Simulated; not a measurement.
# The gap of Mg2Si (Fm-3m): a ladder of methods and an error budget, part 3 of 3

Wanted: the gap of Mg2Si (Fm-3m) by functionals, hybrids and G0W0, carried to the basis limit, with what remains uncertain.

Density functionals, hybrids, G0W0, plane waves, PAW. Known limits of the many-body steps: not at the basis limit; mesh may overstate the screening; coarse k mesh.

So far. Step 11 (G0W0, 4×4×4 mesh, 411 empty bands, screening to 200 eV …): Against the run with 4×4×4 mesh, 191 empty bands, screening to 120 eV, PAW set soft_1 files, the gap moves by +0.04 eV. Step 12 (G0W0@HSE06, 4×4×4 mesh, 191 empty bands, screening to …): Against the run with 4×4×4 mesh, 191 empty bands, screening to 120 eV, PAW set soft_1 files on PBE, the gap moves by +0.18 eV, while the start moved by +0.40 eV.

In doubt: masses and optical values from hybrid runs of this build are listed as unsure (step 12), which bears on the screening that GW takes from such a start.

### 13. G0W0@PBE, 4×4×4 mesh, 191 empty bands, screening to 120 eV, plasmon pole, PAW set soft_1 files

A plasmon pole stands in for the full frequency dependence of the screening; this run shows what that costs in accuracy.

This step: G0W0 on PBE, plane waves, PAW; PAW set soft_1.

The input, input.yaml:

```yaml
crystal:
  lattice:
    - [0.0, 3.175, 3.175]
    - [3.175, 0.0, 3.175]
    - [3.175, 3.175, 0.0]
  atoms:
    - { symbol: Mg, position: [0.25, 0.25, 0.25] }
    - { symbol: Mg, position: [0.75, 0.75, 0.75] }
    - { symbol: Si, position: [0.0, 0.0, 0.0] }
kpoints:
  mp_grid: { grid: [4, 4, 4] }
hamiltonian:
  xc: pbe
  pseudopotentials: { kind: paw, paw: { folder: soft_1 } }
scf:
  occupations: { method: fixed }
gw:
  n_empty_bands: 191
  ecut_chi: 120
  qp_bands: [v2, c2]
  qp_kpoints: band_edges
  screening: { model: godby_needs }
```

The run is started by

```sh
dft run input.yaml --threads 3 --pin off --max-ram 92160MiB --backend cuda --events-out ev --progress --plain --runs-dir out --devices 1 --max-vram 13GiB
```

Numbers of over 12 decimals in the logs are rounded to 6 here.

What it wrote:

```text
GPUs: using 1 of 1 available (devices: 1).
[...]
GPU FFT provider: cuFFT
GPU libraries: cuBLAS 13.8.2, cuFFT 12.4.0, cuSOLVER 12.3.4
Crystal: 3 atoms, lattice volume = 64.012 Å³
Basis set: ecut = 420 eV, 1243 PW (Γ)
Bands: 16, of which v1, the nominal top of the filled ones, is band 12 counted from 1 (11 counted from 0)
Symmetry: 48 space group operations
[...]
k-points: 8 of 64
[...]
1    14      8.8918    -5.3999    -4.2113    -9.5774  0.7653     8.8581     8.8580  root
[...]
6    11      3.9486   -12.8670     1.6275   -10.6662  0.7427     3.3720     3.3753  root
     6    12      3.9486   -12.8670     1.6275   -10.6662  0.7427     3.3720     3.3753  root
     6    13      6.0763    -4.7740    -3.5105    -8.0995  0.7747     5.8916     5.8913  root
     6    14      6.2799    -6.2914    -3.5607    -9.8326  0.7681     6.2604     6.2604  root
[key lines of the parts left out:]
SCF converged after 6 iterations
Free energy (F): -4483.732610 eV
Fermi energy:    5.902949 eV
```

The job ended after 13 s (1 × NVIDIA H100 80GB HBM3 (shared by 6 runs) with 3 threads of AMD EPYC 7R13 (Zen 3), shared host; peak memory 1.2 GiB).

Numbers from this step:

- bands summed: 203
- plasmon-pole fit frequency: 22.74 eV
- RPA ε∞ on this mesh (eigenvalues): 28.22, 28.22, 28.22
- plane waves in the screening matrix: 181
- G0W0 gap on the mesh: 0.4781 eV
- k of the valence top: 0, 0, 0
- k of the conduction bottom: 0, -0.5, -0.5
- starting gap on the mesh: 0.1733 eV
- least direct G0W0 gap on the computed points: 2.352 eV

Against the run with 4×4×4 mesh, 191 empty bands, screening to 120 eV, PAW set soft_1 files, the gap moves by −0.03 eV.

### 14. G0W0@PBE, 4×4×4 mesh, 191 empty bands, screening to 120 eV, hard PAW files

Other atomic data (hard PAW) test the pseudisation: the cutoff goes from 420 to 620 eV, with the same valence electrons.

This step: G0W0 on PBE, plane waves, PAW.

input.yaml, the sections that differ from step 13:

```yaml
hamiltonian:
  xc: pbe
  pseudopotentials: { kind: paw, source: dft }
gw:
  n_empty_bands: 191
  ecut_chi: 120
  qp_bands: [v2, c2]
  qp_kpoints: band_edges
  screening: { model: contour_deformation }
# crystal, kpoints, scf: as in step 13
```

What it wrote:

```text
GPUs: using 1 of 1 available (devices: 1).
[...]
GPU FFT provider: cuFFT
GPU libraries: cuBLAS 13.8.2, cuFFT 12.4.0, cuSOLVER 12.3.4
Crystal: 3 atoms, lattice volume = 64.012 Å³
Basis set: ecut = 620 eV, 2229 PW (Γ)
Bands: 16, of which v1, the nominal top of the filled ones, is band 12 counted from 1 (11 counted from 0)
Symmetry: 48 space group operations
[...]
k-points: 8 of 64
[...]
1    14      8.9015    -5.3818    -4.2094    -9.5963  0.7420     8.9066     8.9066  root
[...]
6    11      3.9586   -12.8799     1.6825   -10.6839  0.7210     3.4399     3.4451  root
     6    12      3.9586   -12.8799     1.6825   -10.6839  0.7210     3.4399     3.4451  root
     6    13      6.0855    -4.7628    -3.4616    -8.1001  0.7639     5.9613     5.9612  root
     6    14      6.2882    -6.2555    -3.5425    -9.8115  0.7578     6.3018     6.3018  root
[key lines of the parts left out:]
SCF converged after 6 iterations
Free energy (F): -4483.715691 eV
Fermi energy:    5.913153 eV
```

Wall time 16 s (1 × NVIDIA H100 80GB HBM3 (shared by 6 runs) with 3 threads); peak memory 1.1 GiB; 12 s of CPU time.

This step gave:

```yaml
bands_summed: 203
rpa_eps_infinity_on_this_mesh_eigenvalues: 28.29, 28.29, 28.29
plane_waves_in_the_screening_matrix: 181
g0w0_gap_on_the_mesh: 0.5248 eV
k_of_the_valence_top: 0, 0, 0
k_of_the_conduction_bottom: 0, -0.5, -0.5
starting_gap_on_the_mesh: 0.1724 eV
least_direct_g0w0_gap_on_the_computed_points: 2.362 eV
```

Against the run with 4×4×4 mesh, 191 empty bands, screening to 120 eV, PAW set soft_1 files, the gap moves by +0.02 eV.

### 15. G0W0@LDA, 4×4×4 mesh, 191 empty bands, screening to 120 eV, PAW set soft_1 files

This step: G0W0 on LDA, plane waves, PAW; PAW set soft_1.

input.yaml: that of step 14 with these lines changed.

```diff
@@ -12,4 +12,4 @@
 hamiltonian:
-  xc: pbe
-  pseudopotentials: { kind: paw, source: dft }
+  xc: lda
+  pseudopotentials: { kind: paw, paw: { folder: soft_1 }, xc_functional: pbe }
 scf:
```

What it wrote:

```text
GPUs: using 1 of 1 available (devices: 1).
[...]
GPU FFT provider: cuFFT
GPU libraries: cuBLAS 13.8.2, cuFFT 12.4.0, cuSOLVER 12.3.4
Crystal: 3 atoms, lattice volume = 64.012 Å³
Basis set: ecut = 420 eV, 1243 PW (Γ)
Bands: 16, of which v1, the nominal top of the filled ones, is band 12 counted from 1 (11 counted from 0)
Symmetry: 48 space group operations
[...]
k-points: 8 of 64
[...]
1    14      8.6650    -5.4619    -4.2685    -9.8604  0.7408     8.7953     8.7951  root
[...]
6    11      3.7701   -12.8751     1.6301   -10.8715  0.7195     3.3939     3.3966  root
     6    12      3.7701   -12.8751     1.6301   -10.8715  0.7195     3.3939     3.3966  root
     6    13      5.8546    -4.8017    -3.5188    -8.3426  0.7622     5.8769     5.8769  root
     6    14      5.9977    -6.4067    -3.5924   -10.1880  0.7561     6.1869     6.1865  root
[key lines of the parts left out:]
SCF converged after 6 iterations
Free energy (F): -4412.184451 eV
Fermi energy:    5.737806 eV
```

It took 12 s on 1 × NVIDIA H100 80GB HBM3 (shared by 6 runs) with 3 threads; peak memory 1.1 GiB.

This step gave:

```yaml
bands_summed: 203
rpa_eps_infinity_on_this_mesh_eigenvalues: 31.71, 31.71, 31.71
plane_waves_in_the_screening_matrix: 181
g0w0_gap_on_the_mesh: 0.4728 eV
k_of_the_valence_top: 0, 0, 0
k_of_the_conduction_bottom: 0, -0.5, -0.5
starting_gap_on_the_mesh: 0.1168 eV
least_direct_g0w0_gap_on_the_computed_points: 2.281 eV
```

Against the run with 4×4×4 mesh, 191 empty bands, screening to 120 eV, PAW set soft_1 files on HSE06, the gap moves by −0.21 eV, while the start moved by −0.46 eV.

### 16. The ladder

Times are wall times on 1 × NVIDIA H100 80GB HBM3 (shared by 6 runs) with 3 threads of AMD EPYC 7R13 (Zen 3), shared host, good to a factor of about two. G0W0 rows are gaps on the mesh, lowered by the amount that the mesh misses the start's edges, a rough step that assumes the same correction there.

```
                                   level  gap (eV)  least direct gap (eV)   time
                                     PBE      0.20                   1.88  2.7 s
                                     LDA      0.16                   1.73   10 s
                                  PBEsol      0.12                   1.81  8.2 s
                                   HSE06      0.57                   2.53   12 s
                                    PBE0      1.21                   3.19   13 s
                                DDH-PBE0      0.44                   2.21   31 s
               G0W0@PBE (67 empty bands)      0.37                      -  9.7 s
              G0W0@PBE (191 empty bands)      0.50                      -   16 s
              G0W0@PBE (411 empty bands)      0.55                      -   15 s
            G0W0@HSE06 (191 empty bands)      0.68                      -   21 s
G0W0@PBE (191 empty bands, plasmon pole)      0.48                      -   13 s
    G0W0@PBE (191 empty bands, hard PAW)      0.52                      -   16 s
              G0W0@LDA (191 empty bands)      0.47                      -   12 s
```

### 17. Adding up the best estimate

```
                                                                   term      eV  running total (eV)
                                             G0W0 on the mesh, top rung   0.547               0.547
to the limit, by a line in one over the bands through the two top rungs  +0.040               0.588
```

Changes that are not added in, each against a run with equal bands and cutoff:

```
                                 change     eV
                            start HSE06  +0.18
plasmon pole in place of full frequency  −0.03
                         hard PAW files  +0.02
                              start LDA  −0.03
```

### 18. Outcome

```json
{
 "PBE gap": "0.20 eV, indirect",
 "HSE06": "0.57 eV",
 "PBE0": "1.21 eV",
 "DDH-PBE0": "0.44 eV",
 "G0W0, top rung on the mesh": "0.55 eV",
 "best estimate, G0W0@PBE": "0.59 eV",
 "GW settings of the top rung": "4×4×4 mesh, 411 empty bands, screening to 200 eV, PAW set soft_1 files",
 "known limits": "one-shot GW, static lattice; one k mesh, untested; mesh may overstate the screening; coarse k mesh"
}
```

What this shows: The best estimate for G0W0@PBE is 0.59 eV, indirect by PBE, against 0.20 eV at the start. The pair of rungs below gives a limit −0.001 eV away. Of the changes left open the largest, +0.18 eV, comes from starting at HSE06. Among the functionals HSE06 comes nearest: −0.01 eV from the estimate. The RPA ε∞ on the GW mesh averages 28.2 against 15.3 from perturbation theory, which takes a denser mesh of its own: the GW mesh overstates the screening, which tends to leave the correction low. All runs took 3.4 min, 50 % of it in G0W0. The 4×4×4 mesh is coarse for this cell (its supercell is 18 Å along the shortest edge). The RPA ε∞ on it, from the PBE start, is 28.22; such meshes misread the long-range screening, most where the gap is narrow. The RPA ε∞ on this mesh reaches over 25; with a narrow direct gap a coarse mesh can overstate it, and the correction is then too small.

[Paths, hosts, dates, memory and timing lines, banners, echoed tables and standing remarks are left out of the program output.]

[Logs are printed without paths, hosts, clocks, repeated set-up lines and the standing remarks that a program may print on its own settings, such as how far it seeks lower states.]

[Runs of the session that timed out or met a known fault of the program may be left out.]

[Cells called generated may have been cut or substituted from an entry of the Crystallography Open Database or the Materials Project.]

[Hosts, paths, dates, database ids (printed as entryN), source tags and the programs' standing remarks are cut or masked in the printed files.]
